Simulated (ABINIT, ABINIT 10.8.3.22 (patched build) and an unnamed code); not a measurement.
**Excitons of Li2O (Fm-3m) on ever denser meshes**

How far does the k mesh set the exciton binding of Li2O (Fm-3m)?

Main program and level: ABINIT 10.8.3.22 (patched build) and the unnamed code; LDA and many-body steps on it, plane waves.

## 1. The starting structure

It takes space group Fm-3m (No. 225, cubic). Conventional cell: a = 4.610 Å, b = 4.610 Å, c = 4.610 Å, α = 90.00°, β = 90.00°, γ = 90.00°. Nearest to Li lie 4 O at 2.00 Å. Nearest to O lie 8 Li at 2.00 Å. Farther neighbours and most contacts between anions are not listed.

The cell and positions come from the Crystallography Open Database and are kept as given unless a step says otherwise.

## 2. Empty states on the mesh, 4×4×4 mesh, 32 bands

This step: ABINIT 10.8.3.22 (patched build); DFT, LDA, plane waves, norm-conserving pseudopotentials.

The sums over transitions need many empty states on a uniform mesh; this step solves for them.

Input file run.abi:

```
acell 3*1.0 Angstrom
rprim 
  -0.000000000000 2.305000000000 2.305000000000
  2.305000000000 0.000000000000 2.305000000000
  2.305000000000 2.305000000000 -0.000000000000
ntypat 2
znucl 3 8
natom 3
typat 1 1 2
xred 
  0.250000000000 0.250000000000 0.250000000000
  0.750000000000 0.750000000000 0.750000000000
  0.000000000000 0.000000000000 0.000000000000
pp_dirpath "pseudos"
pseudos "Li.upf, O.upf"
ecut 36
ngkpt 4 4 4
nshiftk 1
shiftk 0 0 0
kptopt 1
chksymbreak 0
iscf -2
irdden 1
istwfk *1
nband 32
nbdbuf 4
tolwfr 1e-09
nstep 60
prtvol 0
indata_prefix "in"
outdata_prefix "out"
tmpdata_prefix "tmp"
```

Command:

```bash
abinit run.abi > log
```

Numbers of over 12 decimals in the logs are rounded to 6 here.

The program printed:

```text
.Version 10.8.3.22 of ABINIT. v10.8.2 released Aug 2026.

 Symmetries : space group Fm -3 m (#225); Bravais cF (face-center cubic)
[... echo of the input left out ...]
== DATASET  1 ==================================================================
-   mpi_nproc: 1, omp_nthreads: -1 (-1 if OMP is not activated)

--- !DatasetInfo
iteration_state: {dtset: 1, }
dimensions: {natom: 3, nkpt: 8, mband: 32, nsppol: 1, nspinor: 1, nspden: 1, mpw: 1724, }
cutoff_energies: {ecut:  36.0, pawecutdg:  -1.0, }
[...]
1.03605    1.03605    1.04509    1.20495    1.72840    1.72840    1.72840    1.80955
   1.80955    1.86131    1.86131    1.86131    1.93558    1.93558    1.93558    2.15639
 prteigrs : prtvol=0 or 1, do not print more k-points.

== END DATASET(S) ==============================================================
================================================================================

 -outvars: echo values of variables after computation  --------
            nband          32
             nkpt           8
          spgroup         225
 [... the other variables as echoed above ...]

 Calculation completed.
```

The job ended after 7 s (1 MPI rank of Arm Neoverse V1, shared host; peak memory 0.06 GiB).

This step gave:

| Quantity | Value |
| --- | --- |
| gap | 4.840 eV |
| k of the valence top | 0, 0, 0 |
| k of the conduction bottom | 0.5, 0.5, 0 |
| least direct gap | 5.306 eV |
| k points computed | 8 |
| lowest point of the top converged band, above the valence top | 45.30 eV |

On this mesh the gap is 4.840 eV.

The density comes from a self-consistent run that is not shown.

## 3. Screening, 4×4×4 mesh, 28 bands, screening to 119.7 eV

The RPA dielectric matrix is built and inverted for each q.

This step: RPA screening on LDA, plane waves, norm-conserving pseudopotentials.

Changes to run.abi since step 2:

```diff
@@ -21,10 +21,11 @@
 chksymbreak 0
-iscf -2
-irdden 1
 istwfk *1
-nband 32
-nbdbuf 4
-tolwfr 1e-09
-nstep 60
-prtvol 0
+occopt 1
+irdwfk 1
+optdriver 3
+nband 28
+ecuteps 4.4
+inclvkb 2
+awtr 1
+symchi 1
 indata_prefix "in"
```

Command:

```bash
abinit run.abi > log
```

The program printed:

```text
.Version 10.8.3.22 of ABINIT. v10.8.2 released Aug 2026.

 Symmetries : space group Fm -3 m (#225); Bravais cF (face-center cubic)
[... echo of the input left out ...]
== DATASET  1 ==================================================================
-   mpi_nproc: 1, omp_nthreads: -1 (-1 if OMP is not activated)

--- !DatasetInfo
iteration_state: {dtset: 1, }
dimensions: {natom: 3, nkpt: 8, mband: 28, nsppol: 1, nspinor: 1, nspden: 1, mpw: 1724, }
cutoff_energies: {ecut:  36.0, pawecutdg:  -1.0, }
[...]
--------------------------------------------------------------------------------
[... chi0 elements left out ...]
 For q-point:  0.000010 0.000020 0.000030
  dielectric constant =   2.8333
  dielectric constant without local fields =   3.0720

  Average fulfillment of the sum rule on Im[epsilon] for q-point    1 :     38.57  [%]
[... wings left out ...]
  q-point number  2        q = ( 0.250000, 0.000000, 0.000000) [r.l.u.]
--------------------------------------------------------------------------------
[... chi0 elements left out ...]
  Average fulfillment of the sum rule on Im[epsilon] for q-point    2 :     60.31  [%]

 [... 6 further q-points ...]
```

It took 6 s on 1 MPI rank; peak memory 0.12 GiB.

Numbers from this step:

- ε∞ with local fields, on this mesh, along the program's q direction: 2.833
- the same without local fields: 3.072
- plasma frequency: 25.99 eV
- plane waves in the screening matrix: 65

Local fields lower ε∞ by 8 %. On a Γ-centred mesh this coarse the value itself is usually too large, while a short band sum pulls it down.

## 4. Self-energy, 4×4×4 mesh, 28 bands, screening to 119.7 eV

The self-energy is evaluated for the states that the input lists, and the levels follow from it, in one-shot runs by the linearised quasiparticle equation.

This step: G0W0 on LDA, plane waves, norm-conserving pseudopotentials.

Changes to run.abi since step 3:

```diff
@@ -24,8 +24,17 @@
 irdwfk 1
-optdriver 3
+optdriver 4
 nband 28
+gwcalctyp 0
+ecutsigx 36
+symsigma 1
+nkptgw 2
+kptgw 
+  0.0000000000 0.0000000000 0.0000000000
+  0.5000000000 0.5000000000 0.0000000000
+bdgw 
+  4 10
+  5 9
 ecuteps 4.4
-inclvkb 2
-awtr 1
-symchi 1
+irdscr 1
+ppmodel 1
 indata_prefix "in"
```

Command:

```bash
abinit run.abi > log
```

The program printed:

```text
.Version 10.8.3.22 of ABINIT. v10.8.2 released Aug 2026.

 Symmetries : space group Fm -3 m (#225); Bravais cF (face-center cubic)
[... echo of the input left out ...]
== DATASET  1 ==================================================================
-   mpi_nproc: 1, omp_nthreads: -1 (-1 if OMP is not activated)

--- !DatasetInfo
iteration_state: {dtset: 1, }
dimensions: {natom: 3, nkpt: 8, mband: 28, nsppol: 1, nspinor: 1, nspden: 1, mpw: 1724, }
cutoff_energies: {ecut:  36.0, pawecutdg:  -1.0, }
[...]
Band     E0 <VxcDFT>   SigX SigC(E0)      Z dSigC/dE  Sig(E)    E-E0       E
[...]
8  13.891 -12.976  -5.959  -4.068   0.814  -0.228 -10.575   2.401  16.292
        9  13.891 -12.976  -5.959  -4.068   0.814  -0.228 -10.575   2.401  16.292

== END DATASET(S) ==============================================================
================================================================================

 -outvars: echo values of variables after computation  --------
           etotal      0.0000000000E+00
            nband          28
             nkpt           8
          spgroup         225
 [... the other variables as echoed above ...]

 Calculation completed.
```

Wall time 3.2 s (1 MPI rank); peak memory 0.13 GiB.

Numbers from this step:

* G0W0 gap on the points computed: 7.239 eV
* starting gap on the mesh: 4.840 eV
* k of the valence top: 0, 0, 0
* k of the conduction bottom: 0.5, 0.5, 0
* least direct G0W0 gap on the computed points: 7.684 eV

The gap on the mesh goes from 4.84 eV to 7.24 eV, a correction of +2.40 eV.

The gap opens by 2.399 eV; the next steps shift the empty bands rigidly by 2.399 eV.

## 5. Excitons

Light makes an electron and a hole together. The Bethe-Salpeter equation adds their screened attraction and their exchange, in a window of bands around the gap.

This step: Bethe-Salpeter equation on LDA with a scissors shift, plane waves, norm-conserving pseudopotentials.

Changes to run.abi since step 4:

```diff
@@ -24,17 +24,17 @@
 irdwfk 1
-optdriver 4
-nband 28
-gwcalctyp 0
-ecutsigx 36
-symsigma 1
-nkptgw 2
-kptgw 
-  0.0000000000 0.0000000000 0.0000000000
-  0.5000000000 0.5000000000 0.0000000000
-bdgw 
-  4 10
-  5 9
-ecuteps 4.4
+optdriver 99
+bs_calctype 1
+mbpt_sciss 2.399 eV
+bs_loband 4
+nband 8
+bs_exchange_term 1
+bs_coulomb_term 11
+bs_coupling 0
+bs_algorithm 1
+bs_freq_mesh 0 14 0.1 eV
+zcut 0.15 eV
+ecuteps 4
+ecutwfn 18
+inclvkb 2
 irdscr 1
-ppmodel 1
 indata_prefix "in"
```

Command:

```bash
abinit run.abi > log
```

The program printed:

```text
.Version 10.8.3.22 of ABINIT. v10.8.2 released Aug 2026.

 Symmetries : space group Fm -3 m (#225); Bravais cF (face-center cubic)
[... echo of the input left out ...]
== DATASET  1 ==================================================================
-   mpi_nproc: 1, omp_nthreads: -1 (-1 if OMP is not activated)

--- !DatasetInfo
iteration_state: {dtset: 1, }
dimensions: {natom: 3, nkpt: 8, mband: 8, nsppol: 1, nspinor: 1, nspden: 1, mpw: 620, }
cutoff_energies: {ecut:  18.0, pawecutdg:  -1.0, }
electrons: {nelect:   1.20000000E+01, charge:   0.00000000E+00, occopt:   1.00000000E+00, tsmear:   1.00000000E-02, }

 Exciton: Calculation of dielectric properties by solving the Bethe-Salpeter equation
 in frequency domain and reciprocal space on a transitions basis set.
 Based on a program developed by L. Reining, V. Olevano, F. Sottile,
 S. Albrecht, and G. Onida. Incorporated in ABINIT by M. Giantomassi.

.Using double precision arithmetic ; gwpc =  8

[... cell and pseudopotentials left out ...]
--------------------------------------------------------------------------------

 ==== K-mesh for the wavefunctions ====
 Number of points in the irreducible wedge :     8
[... list of points left out ...]
 Together with 48 symmetry operations and time-reversal symmetry
 yields    64 points in the full Brillouin Zone.

 ==== Q-mesh for the screening function ====
 Number of points in the irreducible wedge :     8
[... list of points left out ...]
 Together with 48 symmetry operations and time-reversal symmetry
 yields    64 points in the full Brillouin Zone.

 vcoul_init : cutoff-mode = AUXILIARY_FUNCTION
 q-points for optical limit:   1
     1)      0.000010    0.000020    0.000030
 setmesh: FFT mesh size selected  =    18x   18x   18
          total number of points  =         5832

 ==== Fundamental parameters for the solution of the Bethe-Salpeter equation: ====
 Algorithm: Direct diagonalization.
 Dimension of the v, W matrices,  npweps  = 59
 Cutoff for the wavefunctions,    npwwfn  = 609
 Number of k-points in the IBZ,   nkibz   = 8
 Highest empty band included,     nband   = 8
 === Spin UP ===
 Number of resonant transitions          384
 Lowest occupied state                   4
 Highest occupied state                  6
 Lowest unoccupied state                 7
 Highest unoccupied state                8
 Minimum frequency [eV]           Emin    =   0.00
 Maximum frequency [eV]           Emax    =  14.00
 Frequency step [eV]              dE      =   0.10
 Lorentzian broadening [eV]       eta     =   0.15
 RPA L0 with KS energies and KS wavefunctions
 Scissors operator energy [eV] =          2.40
 Local fields effects (v term) included
 Excitonic effects (W term) included
 Full W_GG' included
 W is read from an external SCR file
 Resonant-only calculation (Hermitian case)

 Calculating epsilon_Macro(q-->0,w), along the following directions:
 q = (  0.800496  0.000000  0.000000) [r.l.u.]
 q = (  0.000000  0.800496  0.000000) [r.l.u.]
 q = (  0.000000  0.000000  0.800496) [r.l.u.]
 q = (  0.000000  0.693250  0.693250) [r.l.u.]
 q = (  0.693250  0.000000  0.693250) [r.l.u.]
 q = (  0.693250  0.693250  0.000000) [r.l.u.]
 Number of electrons calculated from density =   11.9847; Expected =   12.0000
 average of density, n =  0.072508
 r_s =    1.4877
 omega_plasma =   25.9746 [eV]

. Writing resonant excitonic Hamiltonian on file out_BSR; file size=   0.00 [Gb].
 Direct diagonalization of the resonant excitonic Hamiltonian, Matrix size= 384
. Using LAPACK sequential version.
 Excitonic eigenvalues in eV up to n=   32
   6.37968   6.38240   6.38285   7.32255   7.34408   7.34961   7.38874   7.44928
   7.45336   7.54104   7.54586   7.63435   7.65218   7.65380   7.66027   7.79856
   7.80866   7.81442   7.86355   7.87319   7.90386   7.90544   7.91150   8.01052
   8.01404   8.02814   8.14922   8.15785   8.15900   8.18735   8.18824   8.18892

 First excitonic eigenvalue=    6.38 [eV]
 Last  excitonic eigenvalue=   16.78 [eV]

 GW  direct gap       7.71  0.00 [eV]
 EXC direct gap       6.38  0.00 [eV]
 EXC binding energy   1.33  0.00 [eV]

 Excitonic eigenvalues up to the GW energy gap [eV]
  1 (  6.38  0.00)
  2 (  6.38  0.00)
  3 (  6.38  0.00)
  4 (  7.32  0.00)
  5 (  7.34  0.00)
  6 (  7.35  0.00)
[...]
13 (  7.65  0.00)
 14 (  7.65  0.00)
 15 (  7.66  0.00)

 Macroscopic dielectric function:
 omega [eV] <KS_RPA_nlf>  <GW_RPA_nlf>  <BSE>
   0.0000   2.3861   0.0000   2.0622   0.0000   2.3340   0.0000
   0.1000   2.3864   0.0007   2.0623   0.0003   2.3342   0.0006
   0.2000   2.3871   0.0014   2.0626   0.0006   2.3348   0.0013
   0.3000   2.3883   0.0022   2.0631   0.0009   2.3359   0.0019
   0.4000   2.3900   0.0029   2.0639   0.0012   2.3373   0.0025
   0.5000   2.3922   0.0036   2.0648   0.0015   2.3393   0.0032
   0.6000   2.3948   0.0044   2.0659   0.0019   2.3416   0.0038
   0.7000   2.3980   0.0051   2.0672   0.0022   2.3444   0.0045
   0.8000   2.4017   0.0059   2.0688   0.0025   2.3476   0.0052
   0.9000   2.4058   0.0067   2.0706   0.0028   2.3513   0.0059

 Writing KS-RPA macroscopic dielectric function without local fields to file: out_RPA_NLF_MDF
 Writing GW-RPA macroscopic dielectric function without local fields to file: out_GW_NLF_MDF
 Writing EXC Macroscopic dielectric function to file: out_EXC_MDF

== END DATASET(S) ==============================================================
================================================================================

 -outvars: echo values of variables after computation  --------
           etotal      0.0000000000E+00
            nband           8
             nkpt           8
          spgroup         225
 [... the other variables as echoed above ...]

 Calculation completed.
```

Run time: 6.3 s. Hardware: 1 MPI rank; peak memory 0.06 GiB.

Numbers from this step:

| Quantity | Value |
| --- | --- |
| direct gap of the transition levels | 7.705 eV |
| transitions in the window | 384 |
| first strong exciton (over a fiftieth of the strongest listed) | 6.380 eV |
| lowest state | 6.380 eV |
| binding of the lowest state below the direct gap | 1.325 eV |
| Coulomb term of one mesh cell | 1.243 eV |

The binding is 1.1 times the screened Coulomb term of one mesh cell (1.24 eV), so it is not shown settled.

The lowest state lies at 6.380 eV, 1.325 eV under the direct gap.

Lines within 3 meV are set at the lowest of them, and the highest group, which the list may cut short, is left out. Exciton lines, with heights relative to the strongest:

```
position (eV)  lines merged  oscillator strength, relative
        6.380             3                            100
        7.322             1                             65
        7.344             1                             49
        7.350             1                             48
        7.389             1                            0.3
        7.449             1                            8.8
        7.453             1                            8.1
        7.541             1                            0.4
        7.546             1                            0.2
        7.634             1                            2.3
        7.652             2                             42
        7.660             1                            9.5
```

The ε₂ has structure finer than the step of the table below, so its rows give means over 0.5 eV, whole bins alone (the curve runs from 0 to 13.9 eV). Peaks (eV: height): BSE 6.40: 5.49, 7.30: 9.15, 9.00: 5.87, 11.30: 2.50, 13.50: 1.66; no electron-hole interaction 8.70: 3.80, 9.30: 6.53, 10.20: 9.51, 13.10: 3.88; Kohn-Sham, no shift 6.30: 3.81, 6.90: 6.54, 7.80: 9.51, 10.70: 3.88, 12.30: 2.96.

Mean over the three Cartesian directions of q; broadening 0.15 eV; transition window only. Limits: finite bands, cutoff and mesh; coarse k mesh; exciton not shown settled in the k mesh. The ε₂ by photon energy; means over each step:

```
photon energy (eV)      BSE  no electron-hole interaction  Kohn-Sham, no shift
               0.5  0.00320                       0.00153              0.00364
               1.0  0.00657                       0.00313              0.00752
               1.5   0.0103                       0.00482               0.0119
               2.0   0.0148                       0.00669               0.0171
               2.5   0.0202                       0.00880               0.0239
               3.0   0.0274                        0.0113               0.0331
               3.5   0.0374                        0.0143               0.0471
               4.0   0.0523                        0.0180               0.0713
               4.5   0.0774                        0.0228                0.129
               5.0    0.127                        0.0294                0.519
               5.5    0.261                        0.0389                0.890
               6.0     1.22                        0.0539                 1.51
               6.5     3.32                        0.0815                 3.36
               7.0     2.89                         0.155                 4.30
               7.5     6.59                         0.739                 3.38
               8.0     1.83                         0.761                 5.02
               8.5     1.71                          2.07                 2.24
               9.0     4.65                          3.86                 2.30
               9.5     1.66                          3.47                0.627
              10.0     1.69                          4.69                0.996
              10.5    0.702                          3.75                 2.35
              11.0     1.01                          2.35                 1.27
              11.5     1.75                          2.00                0.936
              12.0     1.32                         0.545                 1.76
              12.5    0.531                          1.22                 1.55
              13.0     1.07                          2.53                0.845
              13.5     1.25                         0.861                0.540
```

(Part 1 of 4 ends here.)

[Paths, hosts, dates, memory and timing lines, banners, echoed tables and standing remarks are left out of the program output.]

[Logs are printed without paths, hosts, clocks, repeated set-up lines and the standing remarks that a program may print on its own settings, such as how far it seeks lower states.]

[Runs of the session that timed out or met a known fault of the program may be left out.]

[Hosts, paths, dates, database ids (printed as entryN), source tags and the programs' standing remarks are cut or masked in the printed files.]

[G0W0 gaps are taken among the corrected bands and points alone; a level outside them can change the order at an edge.]

[Where the unnamed code stands beside ABINIT at settings called matched, ABINIT's density can come from a denser mesh and the files from another edition; pairs whose starting gaps differed by over 0.03 eV were left out, so agreement reads better than it is.]
